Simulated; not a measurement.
# The hydrogen on a lattice site H_S in MgS (Fm-3m) at charge +1, part 2 of 2

Aim: the structure, spin and electronic states of H_S in MgS (Fm-3m) with charge +1. The model is a cell of 54 host atoms with 1 S taken out and 1 H put in.

Plane-wave PAW DFT, PBEsol; relaxation and single points of a defect supercell at fixed charge in a uniform background.

So far. Step 3 (Single point): Under PBEsol at the first k-point of a 2×2×2 shifted mesh, the highest filled state is spread over 29 of 54 atoms, and the lowest empty one, 3.55 eV above it, is spread over 33 of 54 atoms.

## (3) Single point (continued)

Electrostatic potential energy in the ac plane at fractional y = 0.500, through the centre, with atoms of S and H within 0.45 Å of it. With pseudopotentials it is smooth inside the atoms' cores, unlike the true potential.

Ten even steps from '_' (-30 eV) to '@' (10 eV), each cell a mean:
```
@@@@@@@@@@@@@@@@@@@@@@@@@@@@@@@@@@@@@@@@@@@@@@@@@@@@@@@@@@@@@@
@@@@%%####%%@@@@@@@@@@@@@@##**##@@@@@@@@@@@@@@##****%%@@@@@@@@
@@@@##::__..++%%@@@@@@@@%%--__..==%%@@@@@@@@%%++..__::**@@@@@@
@@@@##::__..__==%%@@@@@@%%--__..__--%%@@@@@@@@++__......**@@@@
@@@@@@**....__..##@@@@@@@@##::______**@@@@@@@@%%==..____--%%@@
@@@@@@@@##==::--##@@@@@@@@@@%%==::::**@@@@@@@@@@@@**----++%%@@
@@@@@@@@@@@@%%%%@@@@@@@@@@@@@@@@%%%%%%@@@@@@@@@@@@@@@@%%%%@@@@
@@@@@@@@@@@@@@@@@@@@@@@@@@@@@@@@@@@@@@@@@@@@@@@@@@@@@@@@@@@@@@
@@@@@@@@@@@@@@@@@@@@@@@@@@@@@@@@@@@@@@@@@@@@@@@@@@@@@@@@@@@@@@
@@@@%%##**%%@@@@@@@@@@@@@@@@@@@@@@@@@@@@@@@@@@##**##%%@@@@@@@@
@@@@##::__..==%%@@@@@@@@@@@@@@%%@@@@@@@@@@@@%%==____::##@@@@@@
@@@@%%::__::__--%%@@@@@@@@@@##..--@@@@@@@@@@@@++__......##@@@@
@@@@@@##..____..##@@@@@@@@@@@@++--%%@@@@@@@@@@%%==______==%%@@
@@@@@@@@%%==::==##@@@@@@@@@@@@@@@@@@@@@@@@@@@@@@%%**----**%%@@
@@@@@@@@@@@@%%%%@@@@@@@@@@@@@@@@@@@@@@@@@@@@@@@@@@@@@@%%@@@@@@
@@@@@@@@@@@@@@@@@@@@@@@@@@@@@@@@@@@@@@@@@@@@@@@@@@@@@@@@@@@@@@
@@@@@@@@@@@@@@@@@@@@@@@@@@@@@@@@@@@@@@@@@@@@@@@@@@@@@@@@@@@@@@
@@@@%%****%%@@@@@@@@@@@@%%**++**%%@@@@@@@@@@@@##****%%@@@@@@@@
@@@@**..__..++%%@@@@@@@@%%--____--##@@@@@@@@%%==____::**@@@@@@
@@@@##::__..__==@@@@@@@@%%==__::..::%%@@@@@@@@++__......**@@@@
@@@@@@**..____..##@@@@@@@@%%--______++@@@@@@@@%%==______==%%@@
@@@@@@@@##==::==##@@@@@@@@@@%%**--==##@@@@@@@@@@@@**==--**%%@@
@@@@@@@@@@@@%%%%@@@@@@@@@@@@@@@@@@%%@@@@@@@@@@@@@@@@@@%%@@@@@@
@@@@@@@@@@@@@@@@@@@@@@@@@@@@@@@@@@@@@@@@@@@@@@@@@@@@@@@@@@@@@@
```
Columns run along a (11.0 Å; values clipped at the 3rd and 97th percentile), rows up along c (11.0 Å). Atoms in or near the plane, at fractional coordinates: S at (0.17, 0.17), S at (0.17, 0.50), S at (0.17, 0.83), S at (0.50, 0.17), H at (0.51, 0.50), S at (0.50, 0.83), S at (0.83, 0.17), S at (0.83, 0.50), S at (0.83, 0.83).

## (4) One more run at this charge

The same structure is run with another model, to see what that does to the forces and levels; the change is named below.

Contents of qp1.try0/input.yaml:

```yaml
crystal:
  lattice:
    - [0.0, 7.77285385, 7.77285385]
    - [7.77285385, 0.0, 7.77285385]
    - [7.77285385, 7.77285385, 0.0]
  atoms:
    - { symbol: Mg, position: [-0.00123145, -6.621e-05, 0.00153572] }
    - { symbol: S, position: [0.1662704, 0.16596515, 0.16773526] }
[... 7 atom lines left out ...]
    - { symbol: S, position: [0.17034783, 0.49959978, 0.50140892] }
[... 5 atom lines left out ...]
    - { symbol: S, position: [0.17025395, 0.82901021, 0.50133863] }
[... 9 atom lines left out ...]
    - { symbol: S, position: [0.49967432, 0.49969793, 0.17168921] }
[... 1 atom line left out ...]
    - { symbol: H, position: [0.50547212, 0.49751125, 0.49941593] }
    - { symbol: Mg, position: [0.3283654, 0.32787879, 0.67261356] }
[... 2 atom lines left out ...]
    - { symbol: S, position: [0.4996128, 0.82927543, 0.17166173] }
    - { symbol: Mg, position: [0.32838909, 0.6709245, 0.32984192] }
[... 1 atom line left out ...]
    - { symbol: Mg, position: [0.32852341, 0.67090048, 0.67253703] }
[... 8 atom lines left out ...]
    - { symbol: S, position: [0.82977442, 0.49953871, 0.17135782] }
    - { symbol: Mg, position: [0.66986391, 0.32955745, 0.33119303] }
[... 1 atom line left out ...]
    - { symbol: Mg, position: [0.66979312, 0.32969646, 0.6710288] }
[... 3 atom lines left out ...]
    - { symbol: Mg, position: [0.67014657, 0.66944945, 0.33133559] }
[... 2 atom lines left out ...]
    - { symbol: S, position: [0.83330572, 0.83315562, 0.8348241] }
  host:
    repeats: [3, 3, 3]
    atoms:
      - { symbol: Mg, position: [0.0, 0.0, 0.0] }
      - { symbol: S, position: [0.5, 0.5, 0.5] }
total_charge: 1
basis:
  ecutwfc: 420
  xc_grid: 2
hamiltonian:
  xc: pbesol
  dispersion: d3bjatm
kpoints:
  mp_grid: { grid: [1, 1, 1], shift: [0.25, 0.25, 0.25] }
scf:
  occupations: { method: fixed }
  n_extra_bands: 16
  max_iter: 100
output:
  forces: true
  eigenvalues: true
  charged_corrections:
    epsilon: 5.53
    static_epsilon: 14.81
    defect_position: [0.5, 0.5, 0.5]
```

Command:

```sh
dft run input.yaml --threads 4 --pin off --max-ram 7536MiB --backend cpu --events-out ev --progress --plain --runs-dir out
```

The job ended after 12 s (4 threads of Arm Neoverse V2, shared host; peak memory 1.5 GiB; 46 s of CPU time).

The change under test: hamiltonian.dispersion = "d3bjatm" and scf.n_extra_bands = 16. Keys that steer the run, such as step limits, occupations and the start, can differ too, as the input shows.

With another functional, other potentials or another cell content the total energies don't compare. The largest force component is 0.013 eV/Å, against 0.011 at the end of the first run.

From the caveats of place-levels on the PBEsol run of this state at a 2×2×2 shifted mesh, each cut to its opening words:

- charge +1: it parts from the run at its places by a charge that spreads by about 3 Å along one vector (1.6 Å or more is wide), by its potential at epsilon 5.53, taken for [...]
- charge +1: its alignment with the host at atomic sites is doubtful: the cell is too small to show whether the defect's potential has decayed: take a larger one

## (5) Results

* charge: +1
* total moment: none, the run has no spin polarisation
* energy gained in the first finished relaxation of this state as set up: 0.60 eV, from the randomly displaced start
* largest displacement from the ideal sites: 0.08 Å
* neighbours of H28: Mg 2.61, Mg 2.61, Mg 2.62, Mg 2.69, Mg 2.69, Mg 2.70 Å
* move of H28 off its site: 0.05 Å
* highest filled state at the first k-point: spread over 29 of 54 atoms
* lowest empty state at the first k-point: 3.55 eV above it, spread over 33 of 54 atoms

**Reading.** At charge +1 the cell relaxes by 0.60 eV from its start (a figure that depends in part on that start) in its first finished relaxation; after the last one (PBEsol) atoms stand up to 0.08 Å from the ideal sites; at the first k-point the highest filled state is spread over 29 of 54 atoms and the lowest empty one lies 3.55 eV above it. place-levels (PBEsol) holds charge +1 at 0 μB, and puts (+2/+1) at 0.00 eV (with band filling) and (+1/0) at 2.95 eV (no change of the lowest state) above the valence top, with a gap of 2.73 eV. The energy fell by 0.596 eV from the randomly displaced start; against the sites as typed, Mg29 ends farthest off, by 0.08 Å, once the mean shift is taken out. Against a neutral run at the same places, place-levels reads the difference in charge as wide (2.97 Å where it is widest against the cell, wide from 1.55 Å); the carrier so read can be that of either run. Keep in mind: PBEsol makes the gap too small and tends to spread out bound carriers.

[Logs are printed without paths, hosts, clocks, repeated set-up lines and the standing remarks that a program may print on its own settings, such as how far it seeks lower states.]

[Hosts, paths, dates, database ids (printed as entryN), source tags and the programs' standing remarks are cut or masked in the printed files.]

[A defect's name tells the site on which it was built; relaxed atoms can leave that site.]

[For some hosts the program warned that the k-mesh of the response run may be too coarse for force constants and the static dielectric constant; such warnings are not shown here.]
